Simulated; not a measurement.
**The AlP/InP superlattice along [001]: levels across the interface**

Aim: core levels and layer-resolved states across the AlP/InP superlattice along [001]. Spin–orbit coupling is left out of the bands throughout.

Calculated with an electronic-structure code; DFT, LDA, plane-wave PAW, default files, scalar-relativistic.

**1. The starting structure**

The cell holds 16 atoms: 4 Al, 8 P and 4 In. Its edges and angles: a = 4.144 Å, b = 4.144 Å, c = 21.722 Å, α = 90.0°, β = 90.0°, γ = 90.0°. It derives from AlP and InP. How the cell was made: superlattice; lower half AlP; upper half InP; 8 atomic planes a side; in-plane lattice 5.861 Å as the cubic edge; in-plane lattice (Å): 5.861. The structure's axis is c.

**2. Relaxation**

Atoms near a foreign or missing neighbour move off the ideal sites, so they are relaxed first.

input.yaml reads:

```yaml
crystal:
  lattice:
    - [4.1443528445, 0.0, 0.0]
    - [0.0, 4.1443528445, 0.0]
    - [0.0, 0.0, 21.722]
  atoms:
    - { symbol: Al, position: [0.0, 0.0, 0.0] }
    - { symbol: P, position: [0.5, 0.0, 0.0575453457] }
    - { symbol: Al, position: [0.5, 0.5, 0.1150906915] }
    - { symbol: P, position: [0.0, 0.5, 0.1726360372] }
    - { symbol: Al, position: [0.0, 0.0, 0.2301813829] }
    - { symbol: P, position: [0.5, 0.0, 0.2877267287] }
    - { symbol: Al, position: [0.5, 0.5, 0.3452720744] }
    - { symbol: P, position: [0.0, 0.5, 0.4028174201] }
    - { symbol: In, position: [0.0, 0.0, 0.4603627659] }
    - { symbol: P, position: [0.5, 0.0, 0.5278174201] }
    - { symbol: In, position: [0.5, 0.5, 0.5952720744] }
    - { symbol: P, position: [0.0, 0.5, 0.6627267287] }
    - { symbol: In, position: [0.0, 0.0, 0.7301813829] }
    - { symbol: P, position: [0.5, 0.0, 0.7976360372] }
    - { symbol: In, position: [0.5, 0.5, 0.8650906915] }
    - { symbol: P, position: [0.0, 0.5, 0.9325453457] }
kpoints:
  mp_grid: { grid: [6, 6, 2] }
scf:
  occupations: { method: fermi_dirac, width: 0.02 }
  n_extra_bands: 16
hamiltonian:
  xc: lda
  pseudopotentials: { kind: paw }
output:
  forces: true
relax:
  f_tol: 0.03
  max_steps: 40
  cell: { fix: [a, b, angles] }
```

The run is started by

```console
dft run input.yaml --threads 3 --pin off --max-ram 8192MiB --backend cpu --events-out ev --progress --plain --runs-dir out
```

Numbers of over 12 decimals in the logs are rounded to 6 here.

Output:

```text
scf.n_extra_bands = 16 over 52 filled bands (N_el = 104.0): the run solves 68 bands
Engine: dft, x86_64-unknown-linux-gnu
Pseudopotentials: kind: paw
Pseudopotential: Al, paw, valence charge 3, recommended cutoff 420 eV (normal), Al.paw
Pseudopotential: P, paw, valence charge 5, recommended cutoff 420 eV (normal), P.paw
Pseudopotential: In, paw, valence charge 13, recommended cutoff 420 eV (normal), In.paw
Functional definition: SPW92
  exchange = slater_x
  correlation = pw_c
Crystal: 16 atoms, lattice volume = 373.090 Å³
Basis set: ecut = 420 eV, 7249 PW (Γ)
Bands: 68, of which v1, the nominal top of the filled ones, is band 52 counted from 1 (51 counted from 0)
Symmetry: 4 space group operations
Space group: Pmm2 (ITA 25), of the structure as read, at distance tolerance 7.2e-5 Å
k-points: 32 of 72
Non-local potential: Al, projectors of the file, l = 0: 2, l = 1: 2, l = 2: 1
Non-local potential: P, projectors of the file, l = 0: 2, l = 1: 2, l = 2: 2
Non-local potential: In, projectors of the file, l = 0: 2, l = 1: 2, l = 2: 2, l = 3: 2
PAW form: soft (Blöchl's): semilocal exchange-correlation on the pseudo side does not see the compensation charge
PAW frozen core: Al, regenerated for the run's functional, and the local potential with it (the file was generated under x = pbe(κ = 0.804, μ = 0.219515), c = pbe(β = 0.066725))
PAW frozen core: P, regenerated for the run's functional, and the local potential with it (the file was generated under x = pbe(κ = 0.804, μ = 0.219515), c = pbe(β = 0.066725))
PAW frozen core: In, regenerated for the run's functional, and the local potential with it (the file was generated under x = pbe(κ = 0.804, μ = 0.219515), c = pbe(β = 0.066725))
PAW one-centre angular grid: Al, 110 points (default); XC on 64 Gauss nodes
PAW one-centre angular grid: P, 110 points (default); XC on 64 Gauss nodes
PAW one-centre angular grid: In, 590 points (default); XC on 64 Gauss nodes
Initial density: superposition of atomic densities (neutral atoms: chi_scale 0, normalization atom), corrected by the library's trained network
Initial wavefunctions: pseudopotential atomic-orbital guess
Functional: x = slater, c = lda
SCF iter   1: F=—  HF=-29693.439071 eV  |F-HF|=—  |Δ(HF+E_count)|=         —  Δρ=6.63e-3  dr2=2.12e-1  ethr=1.77e-3  ⟨swp⟩=9.7  Hψ=11185  notcnv=0  defer=32
preconditioner: auto → Resta (q_TF=auto, 2.205 Å⁻¹)  ε∞=3.9  [insulator: Δε(μ)=0.759 eV  Ē_g=11.568 eV  σ=0.020 eV  W_gap=1.00  n_scr=70 (ndim 8)  ℏωp=19.6 eV  f_vac=0.001  D(μ)=0.00/eV (n_scr^D=0)  ε∞_Penn≈3.9]
SCF iter   2: F=—  HF=-29693.397116 eV  |F-HF|=—  |Δ(HF+E_count)|=   4.20e-2  Δρ=3.33e-3  dr2=5.10e-2  ethr=2.04e-4  ⟨swp⟩=2.5  Hψ=3399  notcnv=0  defer=242
SCF iter   3: F=—  HF=-29693.383132 eV  |F-HF|=—  |Δ(HF+E_count)|=   1.40e-2  Δρ=4.73e-4  dr2=1.45e-3  ethr=4.90e-5  ⟨swp⟩=2.5  Hψ=2998  notcnv=0  defer=265
SCF iter   4: F=—  HF=-29693.383042 eV  |F-HF|=—  |Δ(HF+E_count)|=   9.03e-5  Δρ=1.21e-4  dr2=8.21e-5  ethr=1.40e-6  ⟨swp⟩=2.2  Hψ=2962  notcnv=0  defer=265
SCF iter   5: F=—  HF=-29693.383188 eV  |F-HF|=—  |Δ(HF+E_count)|=   1.45e-4  Δρ=3.69e-5  dr2=5.22e-6  ethr=7.89e-8  ⟨swp⟩=2.5  Hψ=3470  notcnv=0  defer=265
SCF iter   6: F=—  HF=-29693.383188 eV  |F-HF|=—  |Δ(HF+E_count)|=   8.88e-7  Δρ=7.97e-6  dr2=3.94e-7  ethr=5.02e-9  ⟨swp⟩=2.0  Hψ=3606  notcnv=0  defer=265
SCF iter   7: F=-29693.383188 eV  HF=-29693.383188 eV  |F-HF|=1.30e-8  |Δ(HF+E_count)|=   6.20e-8  Δρ=1.65e-6  dr2=2.24e-8  ethr=9.62e-11  ⟨swp⟩=5.3  Hψ=7749  notcnv=0
SCF 1 converged in 7 iterations: F = -29693.383188 eV  dr2 = 2.24e-8
  greatest PAW one-centre occupation: 0.982 electrons in one spin orbital (limit 2), on the In atom at site 14 (counted from 0), in its partial waves of l = 2
relax step   1: F+E_penalty+E_count = -29693.38318840 eV  Δ(F+E_penalty+E_count) = +0.000e0 eV  max|allowed force component| = 1.415e0 eV/Å  Δτ_max = 0.0000 Å  P = -3.236 GPa  Ω = 373.090 Å³  fix = [a, b, alpha, beta, gamma]  reactions: a -4.653, b -3.952 GPa  (7 SCF iters, dr2 threshold 1.00e-7 eV, accepted)
Crystal: 16 atoms, lattice volume = 367.300 Å³
Basis set: ecut = 420 eV, 7135 PW (Γ)
Initial density: handed on by an earlier stage of this run
Initial wavefunctions: those handed on with the density
iter 1 solved again at ethr=3.23e-4 eV; its pass at ethr=3.10e-3 eV (dr2=3.36e-1 eV) is discarded
SCF iter   1: F=—  HF=-29693.769645 eV  |F-HF|=—  |Δ(HF+E_count)|=         —  Δρ=9.72e-3  dr2=3.40e-1  ethr=3.23e-4  ⟨swp⟩=3.6  Hψ=13176  notcnv=0  defer=4
preconditioner: auto → Resta (q_TF=auto, 2.211 Å⁻¹)  ε∞=3.9  [insulator: Δε(μ)=0.760 eV  Ē_g=11.622 eV  σ=0.020 eV  W_gap=1.00  n_scr=70 (ndim 8)  ℏωp=19.8 eV  f_vac=0.000  D(μ)=0.00/eV (n_scr^D=0)  ε∞_Penn≈3.9]
SCF iter   2: F=—  HF=-29693.710956 eV  |F-HF|=—  |Δ(HF+E_count)|=   5.87e-2  Δρ=5.05e-3  dr2=7.50e-2  ethr=3.23e-4  ⟨swp⟩=4.0  Hψ=3092  notcnv=0  defer=3
SCF iter   3: F=—  HF=-29693.694426 eV  |F-HF|=—  |Δ(HF+E_count)|=   1.65e-2  Δρ=7.99e-4  dr2=2.53e-3  ethr=7.21e-5  ⟨swp⟩=4.6  Hψ=3918  notcnv=0  defer=23
SCF iter   4: F=—  HF=-29693.694029 eV  |F-HF|=—  |Δ(HF+E_count)|=   3.97e-4  Δρ=1.26e-4  dr2=7.49e-5  ethr=2.44e-6  ⟨swp⟩=2.6  Hψ=3204  notcnv=0  defer=23
SCF iter   5: F=—  HF=-29693.694139 eV  |F-HF|=—  |Δ(HF+E_count)|=   1.10e-4  Δρ=4.17e-5  dr2=8.33e-6  ethr=7.20e-8  ⟨swp⟩=2.1  Hψ=3954  notcnv=0  defer=25
SCF iter   6: F=-29693.694138 eV  HF=-29693.694138 eV  |F-HF|=1.58e-8  |Δ(HF+E_count)|=   6.98e-7  Δρ=6.17e-6  dr2=1.59e-7  ethr=1.54e-9  ⟨swp⟩=5.7  Hψ=7619  notcnv=0
SCF 2 converged in 6 iterations: F = -29693.694138 eV  dr2 = 1.59e-7
  greatest PAW one-centre occupation: 0.982 electrons in one spin orbital (limit 2), on the In atom at site 8 (counted from 0), in its partial waves of l = 2
relax step   2: F+E_penalty+E_count = -29693.69413832 eV  Δ(F+E_penalty+E_count) = -3.109e-1 eV  max|allowed force component| = 3.976e-1 eV/Å  Δτ_max = 0.1627 Å  P = -2.542 GPa  Ω = 367.300 Å³  energy of the carried Pulay correction = +1.363e-3 eV  fix = [a, b, alpha, beta, gamma]  reactions: a -3.956, b -3.780 GPa  (6 SCF iters, dr2 threshold 1.60e-6 eV, accepted)
Crystal: 16 atoms, lattice volume = 367.627 Å³
Basis set: ecut = 420 eV, 7143 PW (Γ)
iter 1 solved again at ethr=1.08e-5 eV; its pass at ethr=3.10e-3 eV (dr2=1.13e-2 eV) is discarded
SCF iter   1: F=—  HF=-29693.714329 eV  |F-HF|=—  |Δ(HF+E_count)|=         —  Δρ=2.02e-3  dr2=1.25e-2  ethr=1.08e-5  ⟨swp⟩=5.4  Hψ=11028  notcnv=0  defer=12
preconditioner: auto → Resta (q_TF=auto, 2.211 Å⁻¹)  ε∞=3.9  [insulator: Δε(μ)=0.795 eV  Ē_g=11.643 eV  σ=0.020 eV  W_gap=1.00  n_scr=70 (ndim 8)  ℏωp=19.8 eV  f_vac=0.000  D(μ)=0.00/eV (n_scr^D=0)  ε∞_Penn≈3.9]
SCF iter   2: F=—  HF=-29693.712141 eV  |F-HF|=—  |Δ(HF+E_count)|=   2.19e-3  Δρ=1.07e-3  dr2=3.11e-3  ethr=1.08e-5  ⟨swp⟩=1.5  Hψ=2257  notcnv=0  defer=4
SCF iter   3: F=—  HF=-29693.711518 eV  |F-HF|=—  |Δ(HF+E_count)|=   6.24e-4  Δρ=1.44e-4  dr2=1.10e-4  ethr=2.99e-6  ⟨swp⟩=2.6  Hψ=3031  notcnv=0  defer=1
SCF iter   4: F=—  HF=-29693.711631 eV  |F-HF|=—  |Δ(HF+E_count)|=   1.13e-4  Δρ=2.53e-5  dr2=3.25e-6  ethr=1.06e-7  ⟨swp⟩=2.2  Hψ=3223  notcnv=0  defer=1
iter 5 did not close the SCF: its close was put off for the readings that it lacked (scf_convergence_deferred on its scf_iter line)
SCF iter   5: F=-29693.711631 eV  HF=-29693.711631 eV  |F-HF|=1.19e-7  |Δ(HF+E_count)|=   2.75e-7  Δρ=8.25e-6  dr2=3.39e-7  ethr=3.12e-9  ⟨swp⟩=2.3  Hψ=3924  notcnv=0  defer=1
SCF iter   6: F=-29693.711631 eV  HF=-29693.711631 eV  |F-HF|=2.15e-9  |Δ(HF+E_count)|=   1.38e-8  Δρ=1.42e-6  dr2=1.09e-8  ethr=3.26e-10  ⟨swp⟩=3.0  Hψ=7705  notcnv=0
SCF 3 converged in 6 iterations: F = -29693.711631 eV  dr2 = 1.09e-8
  greatest PAW one-centre occupation: 0.982 electrons in one spin orbital (limit 2), on the In atom at site 12 (counted from 0), in its partial waves of l = 2
relax step   3: F+E_penalty+E_count = -29693.71163066 eV  Δ(F+E_penalty+E_count) = -1.749e-2 eV  max|allowed force component| = 2.921e-2 eV/Å  Δτ_max = 0.0576 Å  P = -2.611 GPa  Ω = 367.627 Å³  energy of the carried Pulay correction = +1.285e-3 eV  fix = [a, b, alpha, beta, gamma]  reactions: a -3.943, b -3.922 GPa  (6 SCF iters, dr2 threshold 1.60e-6 eV, accepted)
Initial wavefunctions: pseudopotential atomic-orbital guess (no wavefunctions were taken with the density)
iter 1 solved again at ethr=7.60e-7 eV; its pass at ethr=3.10e-3 eV (dr2=7.90e-4 eV) is discarded
SCF iter   1: F=—  HF=-29693.710307 eV  |F-HF|=—  |Δ(HF+E_count)|=         —  Δρ=1.83e-5  dr2=1.59e-7  ethr=7.60e-7  ⟨swp⟩=4.4  Hψ=16885  notcnv=0
eigensolver tolerance schedule: the retry pair's looser diagonalisation over-reported the residual by 4971.35 of it (diagonalisation noise at an unbounded share of the residual, at the tolerance the schedule requests for it); recorded, not acted on — ethr = c·dr2/N_el stays at c = 1.0e-1
preconditioner: auto → Resta (q_TF=auto, 2.211 Å⁻¹)  ε∞=3.9  [insulator: Δε(μ)=0.794 eV  Ē_g=11.641 eV  σ=0.020 eV  W_gap=1.00  n_scr=70 (ndim 8)  ℏωp=19.8 eV  f_vac=0.000  D(μ)=0.00/eV (n_scr^D=0)  ε∞_Penn≈3.9]
SCF iter   2: F=—  HF=-29693.710501 eV  |F-HF|=—  |Δ(HF+E_count)|=   1.94e-4  Δρ=9.21e-6  dr2=4.01e-8  ethr=1.53e-10  ⟨swp⟩=4.1  Hψ=5376  notcnv=0
SCF iter   3: F=—  HF=-29693.710501 eV  |F-HF|=—  |Δ(HF+E_count)|=   7.00e-8  Δρ=1.14e-6  dr2=2.80e-9  ethr=3.86e-11  ⟨swp⟩=2.2  Hψ=3535  notcnv=0
iter 4 did not close the SCF: its close was put off for the readings that it lacked (scf_convergence_deferred on its scf_iter line)
SCF iter   4: F=-29693.710501 eV  HF=-29693.710501 eV  |F-HF|=1.82e-11  |Δ(HF+E_count)|=  2.58e-10  Δρ=2.79e-7  dr2=1.40e-10  ethr=2.69e-12  ⟨swp⟩=2.0  Hψ=3937  notcnv=0
iter 5 did not close the SCF: its close was put off for the readings that it lacked (scf_convergence_deferred on its scf_iter line)
SCF iter   5: F=-29693.710501 eV  HF=-29693.710501 eV  |F-HF|=1.46e-11  |Δ(HF+E_count)|=  2.55e-11  Δρ=7.41e-8  dr2=2.46e-11  ethr=1.00e-12  ⟨swp⟩=1.4  Hψ=2215  notcnv=0
SCF iter   6: F=-29693.710501 eV  HF=-29693.710501 eV  |F-HF|=7.28e-12  |Δ(HF+E_count)|=  7.28e-12  Δρ=1.02e-8  dr2=7.70e-13  ethr=1.00e-12  ⟨swp⟩=3.7  Hψ=6844  notcnv=0
SCF 4 converged in 6 iterations: F = -29693.710501 eV  dr2 = 7.70e-13
relax step   4: F+E_penalty+E_count = -29693.71050114 eV  Δ(F+E_penalty+E_count) = +1.130e-3 eV  max|allowed force component| = 2.922e-2 eV/Å  Δτ_max = 0.0000 Å  P = -2.615 GPa  Ω = 367.627 Å³  fix = [a, b, alpha, beta, gamma]  reactions: a -3.945, b -3.924 GPa  stress off target by 2.43e-2 GPa on what of the cell is left free  SCF on the basis re-selected at this cell (its energy is not comparable with the rows above)  (6 SCF iters)
basis re-selected at this cell: Δ(F+E_penalty+E_count) = +1.130e-3 eV, ΔP = -0.004 GPa vs the last step (what re-selecting the basis moved, of the pressure what is left beyond the Pulay correction that the steps carried, after the strain that the cell walked since its last selection, with what the two solves' SCF thresholds leave and, on support functions, any second-order correction that the steps lacked; it is no measure of the basis error at this ecutwfc). The dense FFT grid was sized anew with the basis: this SCF ran on 30×30×144 points, the steps before it on 30×30×150, so part of this shift can come from that change (see relax.cell in the input reference). [rest of the remark cut]
SCF converged after 6 iterations
Free energy (F): -29693.710501 eV
Harris-Foulkes:  -29693.710501 eV  (|F-HF|=7.28e-12)
Internal energy: -29693.710501 eV  (E = F + TS)
E sigma→0 (E₀):  -29693.710501 eV
Fermi energy:    6.385616 eV
--- Per-component energies (eV) ---
  E_band       = -240.386219
  E_kinetic    = 1629.041397
  E_local      = -10948.380577  (includes V_loc(G=0)·N_el)
  E_nonlocal   = 1807.336957
  E_hartree    = 4789.023584
  E_xc         = -1498.101867
  E_vxc        = -1005.268887  (∫ρ·V_xc dr)
  E_paw        = -22158.714042  (= ΣΔE_a)
  E_vpaw       = -1301.162364  (= ΣTr[D̂ρ^β])
  E_aug_tail   = 0.000114  (compensation charges beyond the density's cutoff)
  E_ewald      = -3316.215890
  E_core_change = 2.299824  (= ΣΔE_core)
  E_smearing   = -0.000000  (= −TS)
  E_closure    = 0.000000  (closes the sum)
  Σ components = -29693.710501   (vs F -29693.710501, Δ=0.00e0)
--- Forces (eV/Å), atoms counted from 1 ---
  atom   1  Al     0.00000000     0.00000000    -0.01663592
  atom   2  P      0.00000000     0.00000000     0.00022693
  atom   3  Al     0.00000000     0.00000000     0.01350345
  atom   4  P      0.00000000     0.00000000    -0.00538698
  atom   5  Al     0.00000000     0.00000000     0.00971260
  atom   6  P      0.00000000     0.00000000    -0.00588996
  atom   7  Al     0.00000000     0.00000000     0.00800531
  atom   8  P      0.00000000     0.00000000     0.00179716
  atom   9  In     0.00000000     0.00000000     0.00874647
  atom  10  P      0.00000000     0.00000000    -0.02921576
  atom  11  In     0.00000000     0.00000000     0.01174166
  atom  12  P      0.00000000     0.00000000    -0.00300215
  atom  13  In     0.00000000     0.00000000     0.00013538
  atom  14  P      0.00000000     0.00000000     0.00779300
  atom  15  In     0.00000000     0.00000000    -0.00925015
  atom  16  P      0.00000000     0.00000000     0.00772891
  max |Σ_I F_I| component: 9.97e-6 eV/Å
--- Stress (GPa, compression-positive) ---
       -3.944581       0.000000       0.000000
        0.000000      -3.924078       0.000000
        0.000000       0.000000       0.024339
  P = ⅓ Tr σ = -2.6148 GPa (-26.148 kbar)
--- Relaxed structure (3 steps of the walk, 3 accepted, 1 SCFs on fresh bases) ---
  F+E_penalty+E_count = -29693.71050114 eV   max|allowed force component| = 2.922e-2 eV/Å   (the final SCF, on the basis selected at the relaxed cell)
  cell:  # Å, volume = 367.6271 Å³
    - [4.1443528445, 0.0, 0.0]
    - [0.0, 4.1443528445, 0.0]
    - [0.0, 0.0, 21.403959]
  atoms:
    - { symbol: Al, position: [0.0, 0.0, -0.00484056] }
    - { symbol: P, position: [0.5, 0.0, 0.052520] }
    - { symbol: Al, position: [0.5, 0.5, 0.109983] }
    - { symbol: P, position: [0.0, 0.5, 0.167585] }
    - { symbol: Al, position: [0.0, 0.0, 0.225127] }
    - { symbol: P, position: [0.5, 0.0, 0.282740] }
    - { symbol: Al, position: [0.5, 0.5, 0.340183] }
    - { symbol: P, position: [0.0, 0.5, 0.396825] }
    - { symbol: In, position: [0.0, 0.0, 0.465071] }
    - { symbol: P, position: [0.5, 0.0, 0.532773] }
    - { symbol: In, position: [0.5, 0.5, 0.600200] }
    - { symbol: P, position: [0.0, 0.5, 0.667755] }
    - { symbol: In, position: [0.0, 0.0, 0.735270] }
    - { symbol: P, position: [0.5, 0.0, 0.802784] }
    - { symbol: In, position: [0.5, 0.5, 0.870382] }
    - { symbol: P, position: [0.0, 0.5, 0.938544] }
```

The job ended after 87 s (3 threads of Intel Xeon at 2.80GHz (Skylake/Cascade Lake), shared host; peak memory 1 GiB).

The steps of the relaxation:

```csv
step,energy less that of the first step (eV),largest force component (eV/Å),pressure (GPa),volume (Å³)
1,0.0000,1.4145,-3.24,373.09
2,-0.3109,0.3976,-2.54,367.30
3,-0.3284,0.0292,-2.61,367.63
4*,-0.3273,0.0292,-2.61,367.63
```

Relaxation steps marked * repeat the geometry before them on a plane-wave basis chosen anew for their cell, so energy and pressure can jump there.

The run keeps the 4 symmetry operations that it works with, so distortions that break them were not tested.

```csv
cell as run,before,after,change
a (Å),4.144,4.144,+0.0 %
b (Å),4.144,4.144,+0.0 %
c (Å),21.722,21.404,-1.5 %
volume (Å³/atom),23.32,22.98,-1.5 %
```

The atoms that moved most (Å, as changes of fractional coordinates times the final cell):

```csv
atom,dx,dy,dz,length
P16,0.000,0.000,0.128,0.128
P8,0.000,0.000,-0.128,0.128
In15,0.000,0.000,0.113,0.113
P14,0.000,0.000,0.110,0.110
Al3,0.000,0.000,-0.109,0.109
In13,0.000,0.000,0.109,0.109
Al7,0.000,0.000,-0.109,0.109
Al5,0.000,0.000,-0.108,0.108
```

This step gave:

```
free energy         : -29693.7105 eV
Fermi energy        : 6.386 eV
gap by band count   : 0.7938 eV
symmetry operations : 4
pressure            : -2.615 GPa
```

The relaxation ends with a largest force component of 0.029 eV/Å.

[end of part 1 of 4]

[Logs are printed without paths, hosts, clocks, repeated set-up lines and the standing remarks that a program may print on its own settings, such as how far it seeks lower states.]

[Hosts, paths, dates, database ids (printed as entryN), source tags and the programs' standing remarks are cut or masked in the printed files.]

[Maps of the electrostatic potential energy from the program leave out the sawtooth potential of an applied field or a dipole correction, so their vacuum need not be flat; work functions include it.]
